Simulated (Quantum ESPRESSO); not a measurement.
# Collinear magnetic orders of PrSF with Quantum ESPRESSO

Aim: find out which collinear order of PrSF costs least.

Calculated with Quantum ESPRESSO 7.5; PBE; plane waves with SSSP 1.3 efficiency PBE potentials, no spin-orbit coupling.

### 1. Set-up

The structure is tetragonal, space group P4/nmm (No. 129). Conventional cell: a = 3.963 Å, b = 3.963 Å, c = 6.927 Å, α = 90.00°, β = 90.00°, γ = 90.00°. Pr has 4 F at 2.54 Å and 5 S at 2.90 to 2.92 Å nearest. Nearest to S lie 5 Pr at 2.90 to 2.92 Å. Nearest to F lie 4 Pr at 2.54 Å. Farther neighbours and most contacts between anions are not listed.

Structure file:

```
Pr S F
1.0
     3.96270    0.00000    0.00000
     0.00000    3.96270    0.00000
     0.00000    0.00000    6.92730
Pr S F
2 2 2
Direct
  0.50000 0.00000 0.23031
  0.00000 0.50000 0.76969
  0.50000 0.00000 0.64960
  0.00000 0.50000 0.35040
  0.00000 0.00000 0.00000
  0.50000 0.50000 0.00000
```

The cell comes from the Crystallography Open Database.

### 2. Run 1, typed as ferro ++

The signs are those of the starting moments on the seeded atoms, the atoms that are given a moment.

ASE passes magmoms on as starting_magnetization. pw.x reads values of 1 or more as Bohr magnetons; where all are smaller, it reads them as fractions of the valence charge.

pw.py

```python
from ase import Atoms
from ase.calculators.espresso import Espresso, EspressoProfile

atoms = Atoms(['Pr', 'Pr', 'S', 'S', 'F', 'F'],
    cell=[[3.9627, 0.0, 0.0],
         [0.0, 3.9627, 0.0],
         [0.0, 0.0, 6.9273]],
    scaled_positions=[[0.5, 0.0, 0.23031],
         [0.0, 0.5, 0.76969],
         [0.5, 0.0, 0.6496],
         [0.0, 0.5, 0.3504],
         [0.0, 0.0, 0.0],
         [0.5, 0.5, 0.0]],
    pbc=True,
    magmoms=[2.0, 2.0, 0.0, 0.0, 0.0, 0.0])
input_data = {
    'control': {'calculation': 'scf', 'prefix': 'pwscf', 'outdir': './tmp', 'disk_io': 'nowf'},
    'system': {'ecutwfc': 50.0, 'ecutrho': 400.0, 'nbnd': 38, 'occupations': 'smearing', 'smearing': 'fd', 'degauss': 0.00734986, 'nspin': 2},
    'electrons': {'conv_thr': 1.2e-08, 'electron_maxstep': 150, 'mixing_beta': 0.3},
}
atoms.calc = Espresso(
    profile=EspressoProfile(command='mpirun -n 2 pw.x -nk 2', pseudo_dir='pseudo'),
    pseudopotentials={'F': 'f_pbe_v1.4.uspp.F.UPF', 'Pr': 'Pr.paw.z_13.atompaw.wentzcovitch.v1.2.upf', 'S': 's_pbe_v1.4.uspp.F.UPF'},
    input_data=input_data,
    kpts=(6, 6, 6),
    koffset=(0, 0, 0))
atoms.get_potential_energy()
energy = atoms.calc.results['free_energy']
print(f'free energy: {energy:.6f} eV')
print('site moments (muB):', atoms.get_magnetic_moments().round(3))
```

The run is started by

```bash
OMP_NUM_THREADS=1 python3 pw.py > pw.log
```

The log of the run:

```text
free energy: -15825.021925 eV
site moments (muB): [ 1.951  1.951 -0.056 -0.056 -0.004 -0.004]

--- espresso.pwo ---
Program PWSCF v.7.5 starts

Warning: card &CELL ignored
Warning: card &FCP ignored
Warning: card &RISM ignored

     file Pr.paw.z_13.atompaw.wentzcovitch.v1.2.upf: wavefunction(s)  6S 0P 5D 0D 0F renormalized
     Message from routine setup:
     using ibrav=0 with symmetry is DISCOURAGED, use correct ibrav instead

     K-points division:     npool     =       2
     Subspace diagonalization in iterative solution of the eigenvalue problem:

     G-vector sticks info
     --------------------
     sticks:   dense  smooth     PW     G-vecs:    dense   smooth      PW
     Sum        1781     885    261                99127    35047    5653

     Using Slab Decomposition

     bravais-lattice index     =            0
     lattice parameter (alat)  =       7.4884  a.u.
     unit-cell volume          =     734.0793 (a.u.)^3
     number of atoms/cell      =            6
     number of atomic types    =            3
     number of electrons       =        52.00
     number of Kohn-Sham states=           38
     kinetic-energy cutoff     =      50.0000  Ry
     charge density cutoff     =     400.0000  Ry
     scf convergence threshold =      1.2E-08
     mixing beta               =       0.3000
     number of iterations used =            8  plain     mixing
     Exchange-correlation=  SLA  PW   PBX  PBC
                           (   1   4   3   4   0   0   0)

     celldm(1)=   7.488418  celldm(2)=   0.000000  celldm(3)=   0.000000
     celldm(4)=   0.000000  celldm(5)=   0.000000  celldm(6)=   0.000000

     crystal axes: (cart. coord. in units of alat)
               a(1) = (   1.000000   0.000000   0.000000 )
               a(2) = (   0.000000   1.000000   0.000000 )
               a(3) = (   0.000000   0.000000   1.748126 )

     reciprocal axes: (cart. coord. in units 2 pi/alat)
               b(1) = (  1.000000  0.000000  0.000000 )
               b(2) = (  0.000000  1.000000  0.000000 )
               b(3) = (  0.000000  0.000000  0.572041 )

     PseudoPot. # 1 for Pr read from file:
     Pr.paw.z_13.atompaw.wentzcovitch.v1.2.upf
     Pseudo is Projector augmented-wave + core cor, Zval = 13.0
     Generated using ATOMPAW code
     Shape of augmentation charge: BESSEL
     Using radial grid of 1103 points,  8 beta functions with:
                l(1) =   0
                l(2) =   0
                l(3) =   1
                l(4) =   1
                l(5) =   2
                l(6) =   2
                l(7) =   3
                l(8) =   3
     Q(r) pseudized with 0 coefficients

     PseudoPot. # 2 for S  read from file:
     s_pbe_v1.4.uspp.F.UPF
     Pseudo is Ultrasoft + core correction, Zval =  6.0
     Generated by new atomic code, or converted to UPF format
     Using radial grid of  907 points,  6 beta functions with:
                l(1) =   0
                l(2) =   0
                l(3) =   1
                l(4) =   1
                l(5) =   2
                l(6) =   2
     Q(r) pseudized with  8 coefficients,  rinner =    1.300   1.300   1.300
                                                       1.300   1.300

     PseudoPot. # 3 for F  read from file:
     f_pbe_v1.4.uspp.F.UPF
     Pseudo is Ultrasoft, Zval =  7.0
     Generated by new atomic code, or converted to UPF format
     Using radial grid of  799 points,  4 beta functions with:
                l(1) =   0
                l(2) =   0
                l(3) =   1
                l(4) =   1
     Q(r) pseudized with  8 coefficients,  rinner =    0.950   0.950   0.950

     atomic species   valence    mass     pseudopotential
     Pr               13.00   140.90766     Pr( 1.00)
     S                 6.00    32.06000     S ( 1.00)
     F                 7.00    18.99840     F ( 1.00)

     Starting magnetic structure
     atomic species   magnetization
     Pr              0.154
     S               0.000
     F               0.000

     16 Sym. Ops., with inversion, found ( 8 have fractional translation)

   Cartesian axes

     site n.     atom                  positions (alat units)
         1        Pr     tau(   1) = (   0.5000000   0.0000000   0.4026110  )
         2        Pr     tau(   2) = (   0.0000000   0.5000000   1.3455153  )
         3        S      tau(   3) = (   0.5000000   0.0000000   1.1355828  )
         4        S      tau(   4) = (   0.0000000   0.5000000   0.6125434  )
         5        F      tau(   5) = (   0.0000000   0.0000000   0.0000000  )
         6        F      tau(   6) = (   0.5000000   0.5000000   0.0000000  )

     number of k points=    40  Fermi-Dirac smearing, width (Ry)=  0.0073
                       cart. coord. in units 2pi/alat
        k(    1) = (   0.0000000   0.0000000   0.0000000), wk =   0.0046296
        k(    2) = (   0.0000000   0.0000000   0.0953402), wk =   0.0092593
        k(    3) = (   0.0000000   0.0000000   0.1906804), wk =   0.0092593
        k(    4) = (   0.0000000   0.0000000  -0.2860205), wk =   0.0046296
        k(    5) = (   0.0000000   0.1666667   0.0000000), wk =   0.0185185
        [... 35 further k-points ...]

     Dense  grid:    99127 G-vectors     FFT dimensions: (  48,  48,  90)

     Smooth grid:    35047 G-vectors     FFT dimensions: (  36,  36,  60)

     Generating pointlists ...
     new r_m :   0.2648 (alat units)  1.9830 (a.u.) for type    1
     new r_m :   0.3024 (alat units)  2.2641 (a.u.) for type    2
     new r_m :   0.2648 (alat units)  1.9830 (a.u.) for type    3

     Initial potential from superposition of free atoms

     starting charge      51.9851, renormalised to      52.0000
     Starting wfcs are   80 randomized atomic wfcs
     Checking if some PAW data can be deallocated...

     Self-consistent Calculation

     iteration #  1     ecut=    50.00 Ry     beta= 0.30
     Davidson diagonalization with overlap
     ethr =  1.00E-02,  avg # of iterations =  1.1

     Threshold (ethr) on eigenvalues was too large:
     Diagonalizing with lowered threshold

     Davidson diagonalization with overlap
     ethr =  9.99E-04,  avg # of iterations =  2.0

     total energy              =   -1162.96706949 Ry
     estimated scf accuracy    <       0.50704479 Ry

     total magnetization       =     3.98 Bohr mag/cell
     absolute magnetization    =     4.22 Bohr mag/cell

     iteration #  2     ecut=    50.00 Ry     beta= 0.30
     Davidson diagonalization with overlap
     ethr =  9.75E-04,  avg # of iterations =  2.0

     total energy              =   -1163.05617398 Ry
     estimated scf accuracy    <       0.09422423 Ry

     total magnetization       =     4.00 Bohr mag/cell
     absolute magnetization    =     4.41 Bohr mag/cell

     iteration #  3     ecut=    50.00 Ry     beta= 0.30
     Davidson diagonalization with overlap
     ethr =  1.81E-04,  avg # of iterations =  2.2

     total energy              =   -1163.08025104 Ry
     estimated scf accuracy    <       0.03516414 Ry

     total magnetization       =     4.00 Bohr mag/cell
     absolute magnetization    =     4.32 Bohr mag/cell

     [... further iterations left out ...]

     iteration # 15     ecut=    50.00 Ry     beta= 0.30
     Davidson diagonalization with overlap
     ethr =  2.15E-09,  avg # of iterations =  1.6

     total energy              =   -1163.11775930 Ry
     estimated scf accuracy    <       0.00000044 Ry

     total magnetization       =     4.00 Bohr mag/cell
     absolute magnetization    =     4.27 Bohr mag/cell

     iteration # 16     ecut=    50.00 Ry     beta= 0.30
     Davidson diagonalization with overlap
     ethr =  8.55E-10,  avg # of iterations =  4.9

     total energy              =   -1163.11775984 Ry
     estimated scf accuracy    <       0.00000076 Ry

     total magnetization       =     4.00 Bohr mag/cell
     absolute magnetization    =     4.27 Bohr mag/cell

     iteration # 17     ecut=    50.00 Ry     beta= 0.30
     Davidson diagonalization with overlap
     ethr =  8.55E-10,  avg # of iterations =  2.1

     total energy              =   -1163.11775990 Ry
     estimated scf accuracy    <       0.00000030 Ry

     total magnetization       =     4.00 Bohr mag/cell
     absolute magnetization    =     4.27 Bohr mag/cell

     iteration # 18     ecut=    50.00 Ry     beta= 0.30
     Davidson diagonalization with overlap
     ethr =  5.82E-10,  avg # of iterations =  3.8

     Magnetic moment per site  (integrated on atomic sphere of radius R)
     atom   1 (R=0.265)  charge=  9.0452  magn=  1.9514
     atom   2 (R=0.265)  charge=  9.0452  magn=  1.9514
     atom   3 (R=0.302)  charge=  5.3935  magn= -0.0560
     atom   4 (R=0.302)  charge=  5.3935  magn= -0.0560
     atom   5 (R=0.265)  charge=  7.3015  magn= -0.0036
     atom   6 (R=0.265)  charge=  7.3015  magn= -0.0036

     End of self-consistent calculation

     [... lines left out ...]
     the Fermi energy is    10.7494 ev

!    total energy              =   -1163.11776004 Ry
     estimated scf accuracy    <       0.00000001 Ry
     smearing contrib. (-TS)   =      -0.02581131 Ry
     internal energy E=F+TS    =   -1163.09194873 Ry

     The total energy is F=E-TS. E is the sum of the following terms:
     one-electron contribution =     -73.95404627 Ry
     hartree contribution      =      75.66182022 Ry
     xc contribution           =     -60.17038113 Ry
     ewald contribution        =    -265.59176172 Ry
     one-center paw contrib.   =    -839.03757984 Ry

     total magnetization       =     4.00 Bohr mag/cell
     absolute magnetization    =     4.27 Bohr mag/cell

     convergence has been achieved in  18 iterations

=------------------------------------------------------------------------------=
   JOB DONE.
=------------------------------------------------------------------------------=
```

It took 4.4 min on 2 MPI ranks of Intel Xeon Platinum 8375C at 2.90GHz (Ice Lake), shared host; peak memory 1.4 GiB.

Spin moment in the atom's sphere by atom:

```csv
atom,spin moment in the atom's sphere (μB)
Pr1,1.95
Pr2,1.95
S3,-0.06
S4,-0.06
F5,0.00
F6,0.00
```

Read from the output:

```yaml
smearing_term_ts: 0.3512 eV
magnetization: 4 μB
absolute_magnetization: 4.269 μB
final_state: ferromagnetic
```

(Continued in part 2 of 2.)

[Logs and program files are shortened in this print: banners, set-up blocks, solver, clock and traceback lines can be left out without a mark of their own.]

[Logs are printed without paths, hosts, clocks, repeated set-up lines and the standing remarks that a program may print on its own settings, such as how far it seeks lower states.]

[Hosts, paths, dates, database ids (printed as entryN), source tags and the programs' standing remarks are cut or masked in the printed files.]

[Where a cell is said to come from a database of computed structures, the database is the Materials Project.]
